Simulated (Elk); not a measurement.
# SrTe (Fm-3m): optical spectra by all-electron TDDFT kernels and BSE

Can a cheap TDDFT kernel stand in for the Bethe-Salpeter equation in SrTe (Fm-3m)?

Calculated with Elk 11.2.3 (patched build); PBE with a scissors shift, linear response and BSE, all-electron APW+lo.

## 1. Set-up

The structure is cubic, space group Fm-3m (No. 225). Conventional cell: a = 6.712 Å, b = 6.712 Å, c = 6.712 Å, α = 90.00°, β = 90.00°, γ = 90.00°. Sr has 6 Te at 3.36 Å nearest. Nearest to Te lie 6 Sr at 3.36 Å. Farther neighbours and most contacts between anions are not listed.

The cell and positions are those that the Materials Project relaxed with its own functionals (PBE, PBE+U or r2SCAN), kept fixed. Spin-orbit coupling is left out unless a step names it.

## 2. Ground state

Contents of elk.in:

```
tasks
  0

xctype
  20

rgkmax
  8.5

gmaxvr
  18.0

lmaxapw
  10

lmaxo
  8

nxlo
  2

lorbcnd
  .true.

autolinengy
  .true.

tshift
  .false.

ngridk
  6 6 6

swidth
  0.0005

maxscl
  80

sppath
  './'

avec
  0.0000000000 6.3416096560 6.3416096560
  6.3416096560 -0.0000000000 6.3416096560
  6.3416096560 6.3416096560 0.0000000000

atoms
  2
  'Sr.in'
  1
  0.0000000000 0.0000000000 0.0000000000
  'Te.in'
  1
  0.5000000000 0.5000000000 0.5000000000
```

The run is started by

```
$ OMP_NUM_THREADS=4 elk > log
```

Numbers of over 12 decimals in the logs are rounded to 6 here.

What it wrote:

```text
┌─────────────────────────┐
│ Elk code version 11.2.3 │
└─────────────────────────┘

All units are atomic (Hartree, Bohr, etc.)

┌─────────────────────────────────────────────────┐
│ Ground-state run starting from atomic densities │
└─────────────────────────────────────────────────┘

Lattice vectors :
   0.000000000       6.341609656       6.341609656
   6.341609656      -0.000000000       6.341609656
   6.341609656       6.341609656       0.000000000

Reciprocal lattice vectors :
 -0.4953935710      0.4953935710      0.4953935710
  0.4953935710     -0.4953935710      0.4953935710
  0.4953935710      0.4953935710     -0.4953935710

Unit cell volume      :    510.0685131
Brillouin zone volume :   0.4863076373

Muffin-tin inner radius fraction :   0.1000000000E-01

Nuclei treated as point charges

Species : 1 (Sr)
 parameters loaded from : Sr.in
 name : strontium
 nuclear charge    :   -38.00000000
 electronic charge :    38.00000000
 atomic mass :    159721.4892
 muffin-tin radius :    2.600000000
 number of radial points in muffin-tin :   1193
 inner part over the whole radius :   0.9909106339E-02
 number on inner part of muffin-tin    :    847
 approximate nuclear radius :   0.8067967193E-04
 number of mesh points to nuclear radius :    415
 atomic positions (lattice), magnetic fields (Cartesian) :
  1 :   0.00000000  0.00000000  0.00000000    0.00000000  0.00000000  0.00000000

Species : 2 (Te)
 parameters loaded from : Te.in
 name : tellurium
 nuclear charge    :   -52.00000000
 electronic charge :    52.00000000
 atomic mass :    232600.5708
 muffin-tin radius :    2.600000000
 number of radial points in muffin-tin :   1193
 inner part over the whole radius :   0.9992174838E-02
 number on inner part of muffin-tin    :    851
 approximate nuclear radius :   0.8944870508E-04
 number of mesh points to nuclear radius :    430
 atomic positions (lattice), magnetic fields (Cartesian) :
  1 :   0.50000000  0.50000000  0.50000000    0.00000000  0.00000000  0.00000000

Total number of atoms per unit cell :    2
Total muffin-tin volume :    147.2443533
 ratio of muffin-tin to unit cell volume :   0.2886756377

Spin treatment :
 spin-unpolarised

Number of Bravais lattice symmetries :   48
Number of crystal symmetries         :   48
Crystal has inversion symmetry
Real symmetric eigensolver will be used

k-point grid :      6     6     6
k-point offset :    0.000000000       0.000000000       0.000000000
k-point set is reduced with full crystal symmetry group
Total number of k-points :       16

Muffin-tin radius times maximum |G+k| :    8.500000000
 using average radius
Maximum |G+k| for APW functions       :    3.269230769
Maximum (1/2)|G+k|²                   :    5.343934911
Maximum |G| for potential and density :    18.00000000
Constant for pseudocharge density :   12
 order of it for each species :   19  19
[...]
sum of occupied eigenvalues :     -6013.1830123827
 electron kinetic            :      10463.623102538
 core electron kinetic       :      10249.328682508
 Coulomb                     :     -20159.567899958
 Coulomb potential           :     -16099.861666929
 nuclear-nuclear             :     -919.50756627981
 electron-nuclear            :     -22394.035014909
 Hartree                     :      3153.9746812308
 Madelung                    :     -12109.637066494
 xc potential                :     -376.94444799157
 exchange                    :     -276.78492754574
 correlation                 :     -4.698826
 electron entropic           :    -0.10172705882602E-11
 total energy                :     -9977.4285509998

Difference between fixed linearisation and Fermi energies (dlefe) :  -0.1316359196

Density of states at Fermi energy :   0.1998969657E-06
 (states/Hartree/unit cell)

Estimated indirect band gap :   0.7474809630E-01
 from k-point 1 to k-point 13
Estimated direct band gap   :   0.9997484812E-01
 at k-point 13

Charges :
 core                        :    64.00000000
 valence                     :    26.00000000
 interstitial                :    3.968687500
 muffin-tins (core leakage)
  species : 1 (Sr)
   atom 1                    :    35.89060809     (  0.2833320416E-04)
  species : 2 (Te)
   atom 1                    :    50.14070441     (  0.4071691485E-03)
 total in muffin-tins        :    86.03131250
 total calculated charge     :    89.99955471
 total charge                :    90.00000000
 error                       :   0.4452906744E-03

[... loops left out ...]

┌──────────────────┐
│ Loop number : 15 │
└──────────────────┘

Energies :
 Fermi                       :     0.154398
 sum of occupied eigenvalues :     -6003.1867160325
 electron kinetic            :      10463.165138268
 core electron kinetic       :      10248.458487765
 Coulomb                     :     -20158.595733303
 Coulomb potential           :     -16099.260398638
 nuclear-nuclear             :     -919.50756627981
 electron-nuclear            :     -22392.389390357
 Hartree                     :      3153.3012233339
 Madelung                    :     -12108.965533984
 xc potential                :     -367.09145566261
 exchange                    :     -276.75953836930
 correlation                 :     -4.699426
 electron entropic           :    -0.10216156738808E-11
 total energy                :     -9976.8895597760

Difference between fixed linearisation and Fermi energies (dlefe) :  -0.1329549935

Density of states at Fermi energy :   0.1998969394E-06
 (states/Hartree/unit cell)

Estimated indirect band gap :   0.6529337170E-01
 from k-point 1 to k-point 13
Estimated direct band gap   :   0.9172324237E-01
 at k-point 13

Charges :
 core                        :    64.00000000
 valence                     :    26.00000000
 interstitial                :    3.989084694
 muffin-tins (core leakage)
  species : 1 (Sr)
   atom 1                    :    35.93307439     (  0.2822934916E-04)
  species : 2 (Te)
   atom 1                    :    50.07784092     (  0.4039426323E-03)
 total in muffin-tins        :    86.01091531
 total calculated charge     :    89.99955915
 total charge                :    90.00000000
 error                       :   0.4408500784E-03

┌──────────────────────────────┐
│ Self-consistent loop stopped │
└──────────────────────────────┘

Warning : core states of species 2 leak from the muffin-tin :   0.4039426323E-03

Wrote STATE.OUT
```

Run time: 11 s. Hardware: 4 threads of Arm Neoverse V2, shared host; peak memory 0.23 GiB; 30 s of CPU time.

Gap 1.78 eV, least direct gap 2.50 eV on this mesh.

## 3. TB09 potential

elk.in, as its differences from that of step 2:

```diff
@@ -4,3 +4,3 @@
 xctype
-  20
+  100 208 12
 
@@ -18,9 +18,3 @@
 
-nxlo
-  2
-
 lorbcnd
-  .true.
-
-autolinengy
   .true.
@@ -37,3 +31,15 @@
 maxscl
-  80
+  200
+
+mixtype
+  1
+
+epspot
+  1.e-5
+
+epsengy
+  1.0
+
+beta0
+  0.05
```

The run is started by

```
$ OMP_NUM_THREADS=4 elk > log
```

What it wrote:

```text
┌─────────────────────────┐
│ Elk code version 11.2.3 │
└─────────────────────────┘

All units are atomic (Hartree, Bohr, etc.)

┌─────────────────────────────────────────────────┐
│ Ground-state run starting from atomic densities │
└─────────────────────────────────────────────────┘

Lattice vectors :
   0.000000000       6.341609656       6.341609656
   6.341609656      -0.000000000       6.341609656
   6.341609656       6.341609656       0.000000000

Reciprocal lattice vectors :
 -0.4953935710      0.4953935710      0.4953935710
[...]
muffin-tins (core leakage)
  species : 1 (Sr)
   atom 1                    :    35.94479424     (  0.2555131159E-04)
  species : 2 (Te)
   atom 1                    :    50.14865906     (  0.3888621327E-03)
 total in muffin-tins        :    86.09345330
 total calculated charge     :    89.99957451
 total charge                :    90.00000000
 error                       :   0.4254932915E-03

Tran-Blaha '09 constant c :    1.202462520

┌──────────────────────────────┐
│ Self-consistent loop stopped │
└──────────────────────────────┘

Warning : core states of species 2 leak from the muffin-tin :   0.3888621327E-03

Wrote STATE.OUT
[key lines of the parts left out:]
total energy                :     -9695.2078322685
```

It took 4.4 min on 4 threads; peak memory 0.27 GiB.

Gap 2.45 eV, least direct gap 3.11 eV on this mesh. The potential's own target was not met, but the gap had settled. The shift taken is 0.613 eV.

## 4. Shifted mesh for spectra

Spectra converge faster on a mesh shifted off the symmetry points, so the states are solved again there.

elk.in, as its differences from that of step 3:

```diff
@@ -4,3 +4,3 @@
 xctype
-  100 208 12
+  20
 
@@ -18,3 +18,9 @@
 
+nxlo
+  2
+
 lorbcnd
+  .true.
+
+autolinengy
   .true.
@@ -25,3 +31,3 @@
 ngridk
-  6 6 6
+  4 4 4
 
@@ -31,15 +37,9 @@
 maxscl
-  200
+  80
 
-mixtype
-  1
+vkloff
+  0.05 0.15 0.25
 
-epspot
-  1.e-5
-
-epsengy
-  1.0
-
-beta0
-  0.05
+nempty
+  10
```

The run is started by

```
$ OMP_NUM_THREADS=4 elk > log
```

What it wrote:

```text
┌─────────────────────────┐
│ Elk code version 11.2.3 │
└─────────────────────────┘

All units are atomic (Hartree, Bohr, etc.)

┌─────────────────────────────────────────────────┐
│ Ground-state run starting from atomic densities │
└─────────────────────────────────────────────────┘

Lattice vectors :
   0.000000000       6.341609656       6.341609656
   6.341609656      -0.000000000       6.341609656
   6.341609656       6.341609656       0.000000000

Reciprocal lattice vectors :
 -0.4953935710      0.4953935710      0.4953935710
[...]
interstitial                :    3.987742792
 muffin-tins (core leakage)
  species : 1 (Sr)
   atom 1                    :    35.93294371     (  0.2822909954E-04)
  species : 2 (Te)
   atom 1                    :    50.07931349     (  0.4039981763E-03)
 total in muffin-tins        :    86.01225721
 total calculated charge     :    89.99955533
 total charge                :    90.00000000
 error                       :   0.4446731581E-03

┌──────────────────────────────┐
│ Self-consistent loop stopped │
└──────────────────────────────┘

Warning : core states of species 2 leak from the muffin-tin :   0.4039981763E-03

Wrote STATE.OUT
[key lines of the parts left out:]
total energy                :     -9976.8893284309
```

The job ended after 25 s (4 threads; peak memory 0.25 GiB).

Gap 1.85 eV, least direct gap 2.53 eV on this mesh.

## 5. Independent particles

The simplest spectrum: a sum over transitions, no local fields.

elk.in, as its differences from that of step 4:

```diff
@@ -1,3 +1,4 @@
 tasks
-  0
+  120
+  121
 
@@ -33,8 +34,2 @@
 
-swidth
-  0.0005
-
-maxscl
-  80
-
 vkloff
@@ -44,2 +39,20 @@
   10
+
+swidth
+  0.00551
+
+scissor
+  0.02254
+
+gmaxrf
+  2.5
+
+wplot
+  242 100 0
+  0.0 0.4450
+
+optcomp
+  1 1
+  2 2
+  3 3
```

The run is started by

```
$ OMP_NUM_THREADS=4 elk > log
```

What it wrote:

```text
┌─────────────────────────────────┐
│ Elk code version 11.2.3 started │
└─────────────────────────────────┘

Info(readinput): the functional depends on the density's gradient
 muffin-tin radial points multiplied by    2.00000
 (not where nrmtscf is given)

┌────────────────────┐
│ Current task : 120 │
└────────────────────┘

Info(genpmat): 1 of 64 k-points
Info(genpmat): 4 of 64 k-points
[... further progress lines ...]

Info(writepmat):
 momentum matrix elements written to file PMAT.OUT

┌────────────────────┐
│ Current task : 121 │
└────────────────────┘
Info(dielectric): 1 of 64 k-points
Info(dielectric): 2 of 64 k-points
[... further progress lines ...]

Info(dielectric):
 dielectric tensor written to EPSILON_ij.OUT
 optical conductivity written to SIGMA_ij.OUT
 for components
  i = 1, j = 1
  i = 2, j = 2
  i = 3, j = 3

┌──────────────────┐
│ Elk code stopped │
└──────────────────┘
```

It took 1.8 s on 4 threads; peak memory 0.18 GiB.

ε(0) = 6.11, tallest peak 9.42 at 4.65 eV.

## 6. RPA with local fields

Local fields come in through the Hartree kernel.

elk.in, as its differences from that of step 5:

```diff
@@ -1,4 +1,3 @@
 tasks
-  120
-  121
+  320
 
@@ -47,3 +46,3 @@
 gmaxrf
-  2.5
+  1.5
 
@@ -57,2 +56,5 @@
   3 3
+
+fxctype
+  1
```

The run is started by

```
$ OMP_NUM_THREADS=4 elk > log
```

What it wrote:

```text
┌─────────────────────────────────┐
│ Elk code version 11.2.3 started │
└─────────────────────────────────┘

Info(readinput): the functional depends on the density's gradient
 muffin-tin radial points multiplied by    2.00000
 (not where nrmtscf is given)

┌────────────────────┐
│ Current task : 320 │
└────────────────────┘
Info(tddftlr): 1 of 64 k-points
Info(tddftlr): 2 of 64 k-points
[... further progress lines ...]

Info(tddftlr):
 Dielectric tensor written to EPSILON_TDDFT_ij.OUT
 Inverse written to EPSINV_TDDFT_ij.OUT
 Macroscopic part written to EPSM_TDDFT_ij.OUT
 for components
  i = 1, j = 1
  i = 2, j = 2
  i = 3, j = 3

 Faraday angle parameters Δδ and Δβ written to FARADAY.OUT
 MOKE Kerr angle written to KERR_TDDFT.OUT
 Magnetic linear dichroism (MLD) spectrum written to MLD.OUT

 Note that the q-vector is zero and therefore the head of the
 tensor is a 3 × 3 matrix and the wings are 3 × ngrf matrices

┌──────────────────┐
│ Elk code stopped │
└──────────────────┘
```

It took 6.1 s on 4 threads; peak memory 0.19 GiB.

ε(0) = 5.33, tallest peak 7.78 at 4.65 eV.

## 7. Bootstrap kernel

The bootstrap kernel is long-ranged and tied to the screening, and can bind an exciton.

elk.in, as its differences from that of step 6:

```diff
@@ -58,3 +58,3 @@
 fxctype
-  1
+  210
```

The run is started by

```
$ OMP_NUM_THREADS=4 elk > log
```

What it wrote:

```text
┌─────────────────────────────────┐
│ Elk code version 11.2.3 started │
└─────────────────────────────────┘

Info(readinput): the functional depends on the density's gradient
 muffin-tin radial points multiplied by    2.00000
 (not where nrmtscf is given)

┌────────────────────┐
│ Current task : 320 │
└────────────────────┘
Info(tddftlr): 1 of 64 k-points
Info(tddftlr): 2 of 64 k-points
[... further progress lines ...]
Info(tddftlr): done 10 bootstrap iterations
 head of matrix v⁻¹⸍² f_xc v⁻¹⸍² :   0.1390590963
  multiplied by -4π gives α :   -1.747468141

Info(tddftlr):
 Dielectric tensor written to EPSILON_TDDFT_ij.OUT
 Inverse written to EPSINV_TDDFT_ij.OUT
 Macroscopic part written to EPSM_TDDFT_ij.OUT
 for components
  i = 1, j = 1
  i = 2, j = 2
  i = 3, j = 3

 Faraday angle parameters Δδ and Δβ written to FARADAY.OUT
 MOKE Kerr angle written to KERR_TDDFT.OUT
 Magnetic linear dichroism (MLD) spectrum written to MLD.OUT

 Note that the q-vector is zero and therefore the head of the
 tensor is a 3 × 3 matrix and the wings are 3 × ngrf matrices

┌──────────────────┐
│ Elk code stopped │
└──────────────────┘
```

The job ended after 6.2 s (4 threads; peak memory 0.19 GiB).

ε(0) = 5.94, tallest peak 9.67 at 4.40 eV.

## 8. Adiabatic LDA kernel

A local kernel lacks the 1/q² term that binds excitons in a solid.

elk.in, as its differences from that of step 7:

```diff
@@ -58,3 +58,3 @@
 fxctype
-  210
+  3
```

The run is started by

```
$ OMP_NUM_THREADS=4 elk > log
```

What it wrote:

```text
┌─────────────────────────────────┐
│ Elk code version 11.2.3 started │
└─────────────────────────────────┘

Info(readinput): the functional depends on the density's gradient
 muffin-tin radial points multiplied by    2.00000
 (not where nrmtscf is given)

┌────────────────────┐
│ Current task : 320 │
└────────────────────┘
Info(tddftlr): 1 of 64 k-points
Info(tddftlr): 2 of 64 k-points
[... further progress lines ...]

Info(tddftlr):
 Dielectric tensor written to EPSILON_TDDFT_ij.OUT
 Inverse written to EPSINV_TDDFT_ij.OUT
 Macroscopic part written to EPSM_TDDFT_ij.OUT
 for components
  i = 1, j = 1
  i = 2, j = 2
  i = 3, j = 3

 Faraday angle parameters Δδ and Δβ written to FARADAY.OUT
 MOKE Kerr angle written to KERR_TDDFT.OUT
 Magnetic linear dichroism (MLD) spectrum written to MLD.OUT

 Note that the q-vector is zero and therefore the head of the
 tensor is a 3 × 3 matrix and the wings are 3 × ngrf matrices

┌──────────────────┐
│ Elk code stopped │
└──────────────────┘
```

The job ended after 9 s (4 threads; peak memory 0.19 GiB; 26 s of CPU time).

ε(0) = 5.49, tallest peak 7.89 at 4.65 eV.

## 9. Inverse dielectric matrix

The static inverse dielectric matrix screens the electron-hole attraction in the next steps.

elk.in, as its differences from that of step 8:

```diff
@@ -1,3 +1,3 @@
 tasks
-  320
+  180
 
@@ -46,3 +46,3 @@
 gmaxrf
-  1.5
+  2.5
 
@@ -56,5 +56,2 @@
   3 3
-
-fxctype
-  3
```

The run is started by

```
$ OMP_NUM_THREADS=4 elk > log
```

What it wrote:

```text
┌─────────────────────────────────┐
│ Elk code version 11.2.3 started │
└─────────────────────────────────┘

Info(readinput): the functional depends on the density's gradient
 muffin-tin radial points multiplied by    2.00000
 (not where nrmtscf is given)

┌────────────────────┐
│ Current task : 180 │
└────────────────────┘

Info(epsinv): 1 of 8 q-points
Info(epsinv): 2 of 8 q-points
[... further progress lines ...]

Info(writeepsinv):
 inverse RPA dielectric function, ϵ⁻¹(G,G',q,w), written to EPSINV.OUT

┌──────────────────┐
│ Elk code stopped │
└──────────────────┘
```

Wall time 97 s (4 threads); peak memory 0.19 GiB.

## 10. BSE

Light makes an electron and a hole together. The Bethe-Salpeter equation adds their screened attraction and their exchange, in a window of bands around the gap.

elk.in, as its differences from that of step 9:

```diff
@@ -1,3 +1,5 @@
 tasks
-  180
+  185
+  186
+  187
 
@@ -57,2 +59,8 @@
 
+nvbse
+  3
+
+ncbse
+  3
+
 sppath
```

The run is started by

```
$ OMP_NUM_THREADS=4 elk > log
```

What it wrote:

```text
┌─────────────────────────────────┐
│ Elk code version 11.2.3 started │
└─────────────────────────────────┘

Info(readinput): the functional depends on the density's gradient
 muffin-tin radial points multiplied by    2.00000
 (not where nrmtscf is given)

┌────────────────────┐
│ Current task : 185 │
└────────────────────┘

Info(writehmlbse): setting up BSE Hamiltonian matrix
Info(hmlxbse): 1 of 64 k-points
Info(hmlxbse): 3 of 64 k-points
[... further progress lines ...]

Info(writehmlbse): BSE Hamiltonian matrix written to HMLBSE.OUT

┌────────────────────┐
│ Current task : 186 │
└────────────────────┘
Info(writeevbse): diagonalising the BSE Hamiltonian matrix

Info(writeevbse):
 BSE eigenvectors and eigenvalues written to EVBSE.OUT
 BSE eigenvalues written to EIGVAL_BSE.OUT

┌────────────────────┐
│ Current task : 187 │
└────────────────────┘

Info(dielectric_bse):
 dielectric tensor written to EPSILON_BSE_ij.OUT
 for components
  i = 1, j = 1
  i = 2, j = 2
  i = 3, j = 3

┌──────────────────┐
│ Elk code stopped │
└──────────────────┘
```

Wall time 48 s (4 threads); peak memory 0.22 GiB.

ε(0) = 5.52, tallest peak 10.2 at 3.15 eV; lowest state 2.720 eV.

The ε₂, BSE has structure finer than the step of the table below, so its rows give means over 0.5 eV, whole bins alone (the curve runs from 0 to 12.1 eV). Peaks (eV: height): 3.15: 10.2, 3.90: 9.47, 6.00: 6.56.

Broadening 0.15 eV; scissors 0.61 eV from TB09; shifted mesh; transition window only; mean of xx, yy and zz. Limits: finite bands, cutoff and mesh; exciton not shown settled in the k mesh. The ε₂, BSE by photon energy; means over each step:

photon energy (eV), ε₂, BSE and a bar:
```
      0.5        0.1 
      1.0        0.1 
      1.5        0.2 #
      2.0        0.6 ##
      2.5        3.0 ##########
      3.0        8.9 ##############################
      3.5        6.4 #####################
      4.0        8.5 ############################
      4.5        6.5 ######################
      5.0        6.1 #####################
      5.5        4.6 ###############
      6.0        6.0 ####################
      6.5        3.6 ############
      7.0        1.5 #####
      7.5        0.5 ##
      8.0        0.2 #
      8.5        0.1 
      9.0        0.1 
      9.5        0.1 
     10.0        0.0 
     10.5        0.0 
     11.0        0.0 
     11.5        0.0
```

(Continued in part 2 of 2.)

[Paths, hosts, dates, memory and timing lines, banners, echoed tables and standing remarks are left out of the program output.]

[Logs are printed without paths, hosts, clocks, repeated set-up lines and the standing remarks that a program may print on its own settings, such as how far it seeks lower states.]

[Runs of the session that timed out or met a known fault of the program may be left out.]

[Hosts, paths, dates, database ids (printed as entryN), source tags and the programs' standing remarks are cut or masked in the printed files.]
